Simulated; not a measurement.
# Fe_Al in Al2O3 (R-3c): charge-transition levels and formation energies

Charge states of Fe_Al in Al2O3 (R-3c), set against the band edges. Model: a cell of 80 host atoms with 1 Al taken out and 1 Fe put in.

Main program and level: unnamed code; place-levels on PBEsol runs: charge-transition levels and formation energies with image-charge correction and potential alignment at the atomic sites; PAW set soft_1.

Experimental background.

For Al2O3, alpha (corundum) (high-purity reference sample), “Multi-petahertz electron interference in Cr:Al2O3 solid-state material” (2018, pmc:5906618) quotes earlier work: band gap (optical band gap of host from absorption) 8.7 eV [literature value quoted for a high-purity sample; optical absorption edge, temperature …].

**1. Starting point**

The cell holds 80 atoms: 31 Al, 1 Fe and 48 O. Its edges and angles: a = 10.278 Å, b = 10.278 Å, c = 10.278 Å, α = 55.3°, β = 55.3°, γ = 55.3°. It derives from Al2O3 (space group R-3c). Nearest the centre at fractional (0.426, 0.426, 0.426): Fe2 at 0.00 Å, O49 at 1.86 Å, O20 at 1.86 Å, O26 at 1.86 Å, O47 at 1.97 Å, O25 at 1.97 Å, O18 at 1.97 Å, Al1 at 2.66 Å.

The host's dielectric constants go in as inputs: (3.29, 3.29, 3.26) for the electrons alone, (9.66, 9.66, 11.75) with the ions, from a response run on this crystal (DFPT, PBEsol) at that run's own cell.

The cell's shortest repeat is 9.5 Å.

**2. What was run first**

A transition level is the Fermi level at which two charge states cost the same, so each charge needs its own total energy, at its own relaxed structure.

Random displacements of about 0.05 Å break the site symmetry at the start, so that the relaxation can reach a distorted minimum if there is one. Forces are taken at one point at (¼, ¼, ¼). The cell holds 1 electron more than the neutral one, with a uniform background that keeps it neutral on the whole.

The sampling was tested on the host first: at the k-points planned (1x1x1 shifted 0.25 0.25 0.25) its energy lies 0.004 eV an atom from the dense-mesh value, under the bound of 0.02 eV set for this test; that bounds the host's error, not the defect's.

One of the inputs; charge, spin and start change from state to state.

Contents of qm1.relax/input.yaml:

```yaml
crystal:
  lattice:
    - [4.77330533, 2.75586912, 8.67524507]
    - [-4.77330533, 2.75586912, 8.67524507]
    - [0.0, -5.51173823, 8.67524507]
  atoms:
    - { symbol: Al, position: [0.3239766, 0.3239766, 0.3239766] }
    - { symbol: Fe, position: [0.4260234, 0.4260234, 0.4260234] }
[... 8 atom lines left out ...]
    - { symbol: Al, position: [0.3239766, 0.3239766, 0.8239766] }
[... 4 atom lines left out ...]
    - { symbol: O, position: [0.47208415, 0.125, 0.77791585] }
[... 1 atom line left out ...]
    - { symbol: O, position: [0.375, 0.22208415, 0.52791585] }
[... 1 atom line left out ...]
    - { symbol: O, position: [0.27791585, 0.47208415, 0.625] }
    - { symbol: Al, position: [0.3239766, 0.8239766, 0.3239766] }
[... 3 atom lines left out ...]
    - { symbol: O, position: [0.22208415, 0.52791585, 0.375] }
    - { symbol: O, position: [0.47208415, 0.625, 0.27791585] }
[... 2 atom lines left out ...]
    - { symbol: O, position: [0.125, 0.77791585, 0.47208415] }
[... 3 atom lines left out ...]
    - { symbol: Al, position: [0.0739766, 0.5739766, 0.5739766] }
[... 4 atom lines left out ...]
    - { symbol: O, position: [0.375, 0.72208415, 0.52791585] }
[... 2 atom lines left out ...]
    - { symbol: Al, position: [0.8239766, 0.3239766, 0.3239766] }
[... 5 atom lines left out ...]
    - { symbol: O, position: [0.52791585, 0.375, 0.22208415] }
[... 1 atom line left out ...]
    - { symbol: O, position: [0.625, 0.27791585, 0.47208415] }
    - { symbol: O, position: [0.77791585, 0.47208415, 0.125] }
[... 2 atom lines left out ...]
    - { symbol: Al, position: [0.5739766, 0.0739766, 0.5739766] }
[... 3 atom lines left out ...]
    - { symbol: O, position: [0.52791585, 0.375, 0.72208415] }
[... 5 atom lines left out ...]
    - { symbol: Al, position: [0.5739766, 0.5739766, 0.0739766] }
[... 1 atom line left out ...]
    - { symbol: O, position: [0.72208415, 0.52791585, 0.375] }
[... 14 atom lines left out ...]
    - { symbol: O, position: [0.77791585, 0.97208415, 0.625] }
  host:
    repeats: [2, 2, 2]
    atoms:
      - { symbol: Al, position: [0.6479532, 0.6479532, 0.6479532] }
      - { symbol: Al, position: [0.8520468, 0.8520468, 0.8520468] }
      # ... 8 more atoms of the perfect host
total_charge: -1
basis:
  ecutwfc: 420
  xc_grid: 2
hamiltonian:
  xc: pbesol
  pseudopotentials: { kind: paw, paw: { folder: soft_1 }, xc_functional: pbe }
kpoints:
  mp_grid: { grid: [1, 1, 1], shift: [0.25, 0.25, 0.25] }
scf:
  occupations: { method: fixed }
  max_iter: 80
output:
  forces: true
  charged_corrections:
    epsilon: [3.29, 3.29, 3.26]
    static_epsilon: [9.66, 9.66, 11.75]
    defect_position: [0.426023, 0.426023, 0.426023]
relax:
  f_tol: 0.02
  max_steps: 80
  random_displacement: { amplitude: 0.05, seed: 7246 }
checkpoint:
  write: "../qm1.relax.run"
  compress: false
  write_wavefunctions: true
  write_every: 100000
```

On the command line:

```console
$ dft run input.yaml --threads 4 --pin off --max-ram 15073MiB --backend cpu --events-out ev --progress --plain --runs-dir out
```

The relaxed structure is kept and the sampling changed to a 2×2×2 shifted mesh.

The run of this state that the levels use, under PBEsol:

Contents of qm1.point/input.yaml:

```yaml
crystal:
  checkpoint: "../qm1.relax.run"
  host: checkpoint
total_charge: -1
basis:
  ecutwfc: 420
  xc_grid: 2
hamiltonian:
  xc: pbesol
  pseudopotentials: { kind: paw, paw: { folder: soft_1 }, xc_functional: pbe }
kpoints:
  mp_grid: { grid: [2, 2, 2], shift: [0.5, 0.5, 0.5] }
scf:
  occupations: { method: fermi_dirac, width: 0.01 }
  max_iter: 80
output:
  forces: true
  eigenvalues: true
  charged_corrections:
    epsilon: [3.29, 3.29, 3.26]
    static_epsilon: [9.66, 9.66, 11.75]
    defect_position: [0.426023, 0.426023, 0.426023]
  eigenstates: { localisation: true }
  populations: true
  band_densities: [{ bands: [v1, v1] }, { bands: [c1, c1] }]
  write_density: true
  write_potential: true
  volumetric_format: npy
checkpoint:
  read: "../qm1.relax.run"
  write: "../qm1.point.run"
  compress: false
  write_wavefunctions: false
  write_every: 100000
```

Relaxations under PBEsol at one point at (¼, ¼, ¼); times on 4 threads of Arm Neoverse V1, shared host:

```csv
charge,moment (μB),occupations,outcome,steps,largest displacement against the far atoms (Å),time
−1,0,fixed,converged,5,0.09,51 s
−1,4,fixed,converged,6,0.17,2.1 min
−1,2,fixed,converged,7,0.15,2.9 min
0,1,fixed,converged,5,0.06,2 min
0,5,fixed,converged,5,0.09,93 s
0,3,fixed,converged,9,0.12,3.8 min
+1,0,fixed,not converged,-,-,41 s
+1,0,fermi-dirac,converged,5,0.08,93 s
+1,4,fixed,converged,12,0.11,3.9 min
+1,2,fixed,converged,7,0.08,2.7 min
```

Single points under PBEsol at a 2×2×2 shifted mesh; times on 4 threads of Arm Neoverse V1, shared host:

```csv
charge,moment (μB),occupations,outcome,time
−1,0,fermi-dirac,converged,33 s
−1,4,fermi-dirac,converged,2.4 min
−1,2,fermi-dirac,converged,3.3 min
0,1,fermi-dirac,converged,2.4 min
0,5,fermi-dirac,converged,2.4 min
0,3,fermi-dirac,converged,2.4 min
+1,0,fermi-dirac,converged,1.8 min
+1,4,fermi-dirac,converged,2.3 min
+1,2,fermi-dirac,converged,3.2 min
```

Distances (Å) from Fe2 to the nearest atoms after relaxation with PBEsol:

```csv
charge,moment (μB),1.,2.,3.,4.,5.,6.
−1,0,O 1.98,O 1.98,O 1.98,O 1.98,O 1.98,O 1.98
−1,4,O 1.96,O 1.96,O 1.98,O 2.15,O 2.16,O 2.16
−1,2,O 1.96,O 1.98,O 1.99,O 2.00,O 2.07,O 2.10
0,1,O 1.91,O 1.91,O 1.91,O 1.95,O 1.95,O 1.95
0,5,O 1.91,O 1.91,O 1.91,O 2.10,O 2.10,O 2.10
0,3,O 1.90,O 1.92,O 1.95,O 1.96,O 1.98,O 2.10
+1,0,O 1.86,O 1.86,O 1.86,O 1.92,O 1.92,O 1.92
+1,4,O 1.81,O 1.85,O 1.92,O 1.92,O 1.99,O 2.07
+1,2,O 1.85,O 1.86,O 1.88,O 1.91,O 1.92,O 1.93
```

**3. Levels against the band edges, PBEsol**

A charged cell interacts with its images and the background, and its potential has another zero than the host's. place-levels removes the first by a point-charge model, screened by the static dielectric constant since the ions have relaxed around the charge, and the second by comparing potentials at atoms far from the defect.

The host is a run of the defect-free crystal in the same cutoffs, grids and k-points, so that basis and sampling errors cancel in part in the differences. The host is run in a cell of 10 atoms on a matching mesh. Its band edges are searched through the zone by a band path, so the gap is smaller than, or equal to, that on the mesh. Chemical potentials are energies per atom of Al (fcc) and Fe (bcc), run with the same functional and cutoff.

Contents of levels.point.yaml:

```yaml
host:
  run: host.point.run
states: [qm1.point.run, qm1_M4.point.run, qm1_M2.point.run, q0_M1.point.run, q0_M5.point.run, q0_M3.point.run, qp1.point.run, qp1_M4.point.run, qp1_M2.point.run]
geometry_from:
  qm1.point.run: qm1.relax.run
  qm1_M4.point.run: qm1_M4.relax.run
  qm1_M2.point.run: qm1_M2.relax.run
  q0_M1.point.run: q0_M1.relax.run
  q0_M5.point.run: q0_M5.relax.run
  q0_M3.point.run: q0_M3.relax.run
  qp1.point.run: qp1.relax_smeared.run
  qp1_M4.point.run: qp1_M4.relax.run
  qp1_M2.point.run: qp1_M2.relax.run
  host.point.run: host.relax.run
chemical_potentials:
  Al:
    energy: -524.554572
    dataset: <sha256 of the dataset>
  Fe:
    energy: -4448.849309
    dataset: "<sha256 of the dataset>"
epsilon: [3.29, 3.29, 3.26]
static_epsilon: [9.66, 9.66, 11.75]
vertical:
  - { from: qm1.point.run, to: qm1.point_neutral.run }
  - { from: qm1_M4.point.run, to: qm1_M4.point_neutral.run }
  - { from: qm1_M2.point.run, to: qm1_M2.point_neutral.run }
  - { from: qp1.point.run, to: qp1.point_neutral.run }
  - { from: qp1_M4.point.run, to: qp1_M4.point_neutral.run }
  - { from: qp1_M2.point.run, to: qp1_M2.point_neutral.run }
```

On the command line:

```console
$ dft place-levels levels.point.yaml -- --threads 4 --pin off --max-ram 15073MiB
```

Numbers of over 12 decimals in the logs are rounded to 6 here.

Log:

```text
[... repeated set-up lines and file paths are left out, and long positions are rounded to six places ...]
(+1/0) 1.628 eV above the valence edge, 4.411 eV under the conduction edge
(0/-1) 3.451 eV above the valence edge, 2.587 eV under the conduction edge
formation energy of charge +1: +3.594 eV with the Fermi level at the valence edge
formation energy of charge 0: +5.221 eV with the Fermi level at the valence edge
formation energy of charge -1: +8.673 eV with the Fermi level at the valence edge
vertical -1 to 0: no energy, since no alignment is typed
  the change from vertical[0].from (qm1.point.run) to vertical[0].to (qm1.point_neutral.run): by its potential at epsilon [3.29, 3.29, 3.26] it stands at 0.423 0.423 0.423, with an rms radius of about 1.7 Å (1.0 1.0 1.0 Å across the planes of the cell's [...]
vertical -1 to 0: no energy, since no alignment is typed
  the change from vertical[1].from (qm1_M4.point.run) to vertical[1].to (qm1_M4.point_neutral.run): by its potential at epsilon [3.29, 3.29, 3.26] it stands at 0.421 0.424 0.427, with an rms radius of about 2.3 Å (1.3 1.3 1.4 Å across the planes of the cell's [...]
vertical -1 to 0: no energy, since no alignment is typed
  the change from vertical[2].from (qm1_M2.point.run) to vertical[2].to (qm1_M2.point_neutral.run): by its potential at epsilon [3.29, 3.29, 3.26] it stands at 0.425 0.427 0.421, with an rms radius of about 1.9 Å (1.2 1.1 1.1 Å across the planes of the cell's [...]
vertical +1 to 0: no energy, since no alignment is typed
  the change from vertical[3].from (qp1.point.run) to vertical[3].to (qp1.point_neutral.run): by its potential at epsilon [3.29, 3.29, 3.26] it stands at 0.427 0.427 0.427, with an rms radius of about 2.2 Å (1.2 1.2 1.2 Å across the planes of the cell's [...]
vertical +1 to 0: no energy, since no alignment is typed
  the change from vertical[4].from (qp1_M4.point.run) to vertical[4].to (qp1_M4.point_neutral.run): by its potential at epsilon [3.29, 3.29, 3.26] it stands at 0.431 0.430 0.430, with an rms radius of about 1.8 Å (0.7 1.1 1.1 Å across the planes of the cell's [...]
vertical +1 to 0: no energy, since no alignment is typed
  the change from vertical[5].from (qp1_M2.point.run) to vertical[5].to (qp1_M2.point_neutral.run): by its potential at epsilon [3.29, 3.29, 3.26] it stands at 0.430 0.425 0.418, with an rms radius of about 2.0 Å (1.2 1.1 1.1 Å across the planes of the cell's [...]
  edges by pbesol, gap 6.038 eV; the host is sampled to repeats of 19.09 Å
  the defect's cells are sampled to repeats of 19.09 Å, like sampling
  charge +1: -47759.3695 eV with its correction of +0.344 eV, at epsilon [9.66, 9.66, 11.75], aligned at sites: +0.1148 eV, mean over 29 atomic sites at or beyond 4.77 Å from the defect at [0.4260, 0.4260, 0.4260], with +0.000000 for the charge's moments and [...]
  charge 0: +0.000 eV for its dipole among its images, +0.003 omitted
  charge -1: -47739.2799 eV with its correction of +0.100 eV, at epsilon [9.66, 9.66, 11.75], aligned at sites: +0.1288 eV, mean over 29 atomic sites at or beyond 4.77 Å from the defect at [0.4260, 0.4260, 0.4260], with +0.000000 for the charge's moments and [...]
  charge +1: states[7] (qp1_M4.point.run) stands 0.465 eV higher, with a moment of 4.00 μB against 2.00
  charge +1: states[6] (qp1.point.run) stands 0.768 eV higher, with a moment of 0.00 μB against 2.00
  states[6] (qp1.point.run): levels filled in part (TS 0.033 eV): its energy is of no whole electron's
  charge 0: states[4] (q0_M5.point.run) stands 0.035 eV higher, with a moment of 5.00 μB against 1.00
  charge 0: states[5] (q0_M3.point.run) stands 0.378 eV higher, with a moment of 3.00 μB against 1.00
  charge -1: states[0] (qm1.point.run) stands 0.030 eV higher, with a moment of 0.00 μB against 4.00
  charge -1: states[2] (qm1_M2.point.run) stands 0.483 eV higher, with a moment of 2.00 μB against 4.00
  of states[1] (qm1_M4.point.run): it parts from the run at its places by a charge that spreads by about 1.4 Å along one vector (1.4 Å or more is wide), by its potential at epsilon [3.29, 3.29, 3.26], taken for that of held ions (one typed too small widens [...]
  of vertical[1].from (qm1_M4.point.run): it parts from the run at its places by a charge that spreads by about 1.4 Å along one vector (1.4 Å or more is wide), by its potential at epsilon [3.29, 3.29, 3.26], taken for that of held ions (one typed too small [...]
  vertical[3].from (qp1.point.run): levels filled in part (TS 0.033 eV): its energy is of no whole electron's
```

It took 1 s on 4 threads of Arm Neoverse V1, shared host.

Levels between the charges placed, in eV above the valence top:

```csv
,gap (eV),(+1/0),(0/−1)
PBEsol,6.04,1.63,3.45
```

Corrections by state:

```csv
charge,moment (μB),image terms and alignment (eV),band filling (eV),ε used,"over the lowest of its charge, as the program ranks them, band filling apart (eV)"
+1,2.0,0.344,-,"principal values (9.66, 9.66, 11.75)",0.000
0,1.0,0.000,-,-,0.000
−1,4.0,0.100,-,"principal values (9.66, 9.66, 11.75)",0.000
+1,4.0,0.353,-,"principal values (9.66, 9.66, 11.75)",0.465
+1,0.0,0.332,-,"principal values (9.66, 9.66, 11.75)",0.768
0,5.0,0.000,-,-,0.035
0,3.0,0.000,-,-,0.378
−1,0.0,0.124,-,"principal values (9.66, 9.66, 11.75)",0.030
−1,2.0,0.113,-,"principal values (9.66, 9.66, 11.75)",0.483
```

The charged structures listed were also run neutral, and place-levels reads from each pair, by the potential or the spins, how wide the charge is by which they differ; that can be the carrier of either run.

```csv
charge,rms radius (Å),spread where it is widest against the cell (Å),wide from (Å),reading
+1,2.0,1.18,1.36,narrow
−1,2.3,1.38,1.36,wide
```

The neutral runs of these pairs need not share the spin of the lowest neutral state, and very wide values only mean spread over the cell.

From the program's caveats on the states, each cut to its opening words:

- charge −1 (4 μB): it parts from the run at its places by a charge that spreads by about 1.4 Å along one vector (1.4 Å or more is wide), by its potential at epsilon [3.29, 3.29, [...]

Chemical potentials of the elements' reference phases, run alike. Formation energies (elemental references), with the Fermi level at the valence top and at the conduction bottom (gap 6.04 eV):

```csv
charge,at valence top (eV),at conduction bottom (eV),correction included (eV)
+1,3.59,9.63,0.34
0,5.22,5.22,0.00
−1,8.67,2.63,0.10
```

| Fermi level (eV) | lowest formation energy (eV) |
| --- | --- |
| 0.00 | 3.59 |
| 0.55 | 4.14 |
| 1.10 | 4.69 |
| 1.65 | 5.22 |
| 2.19 | 5.22 |
| 2.74 | 5.22 |
| 3.30 | 5.22 |
| 3.84 | 4.83 |
| 4.39 | 4.28 |
| 4.94 | 3.73 |
| 5.49 | 3.18 |
| 6.04 | 2.63 |

**4. Summary of results**

| Quantity | Value |
| --- | --- |
| gap of the host | 6.04 eV (PBEsol) |
| level (plus 1/0) | 1.63 eV above the valence top |
| level (0/minus 1) | 3.45 eV above the valence top |
| lowest of the charges placed, just above the valence top (0.02 eV) | +1 |
| lowest of the charges placed, just below the conduction bottom (0.02 eV) | −1 |
| lowest formation energy at mid-gap of the charges run, elemental references | 5.22 eV |

What this shows: Of the charges placed (−1, 0 and +1), the lowest changes at 1.63 eV (+1/0) and 3.45 eV (0/−1) above the valence top, in a gap of 6.04 eV. Charges above +1 and below −1 were not placed, so these runs say nothing of levels that involve them. States placed: +1 at 2 μB, 4 μB and 0 μB; 0 at 1 μB, 5 μB and 3 μB; −1 at 4 μB, 0 μB and 2 μB. Other spin states or structures, where not listed, weren't placed. Fe is taken at its element; compounds, which aren't counted here, bound the chemical potentials and would shift these formation energies. What this leaves open: PBEsol makes the gap too small and tends to spread out bound carriers; where a gas molecule sets a chemical potential or the host's formation energy, its binding is uncorrected.

Calculation against experiment:

```
                                                                                                 quantity  measured           PBEsol
band gap (least gap of the host; the measured gap is an optical one, which needn't be the least gap) (eV)       8.7  6.04 (-2.66 eV)
```

Measured values from pmc:5906618 (2018).

How well it matches: The band gap is off by -2.66 eV: a clear miss. Local and semilocal functionals usually give gaps below the measured ones. An optical gap can lie under the band gap by the exciton's binding. Zero-point and thermal motion shift the measured gap.

[Logs are printed without paths, hosts, clocks, repeated set-up lines and the standing remarks that a program may print on its own settings, such as how far it seeks lower states.]

[Hosts, paths, dates, database ids (printed as entryN), source tags and the programs' standing remarks are cut or masked in the printed files.]

[Where a table of states has a column of steps, it counts the stored structures, which are thinned; the runs took as many ionic steps or more.]

[A defect's name tells the site on which it was built; relaxed atoms can leave that site.]

[For some hosts the program warned that the k-mesh of the response run may be too coarse for force constants and the static dielectric constant; such warnings are not shown here.]
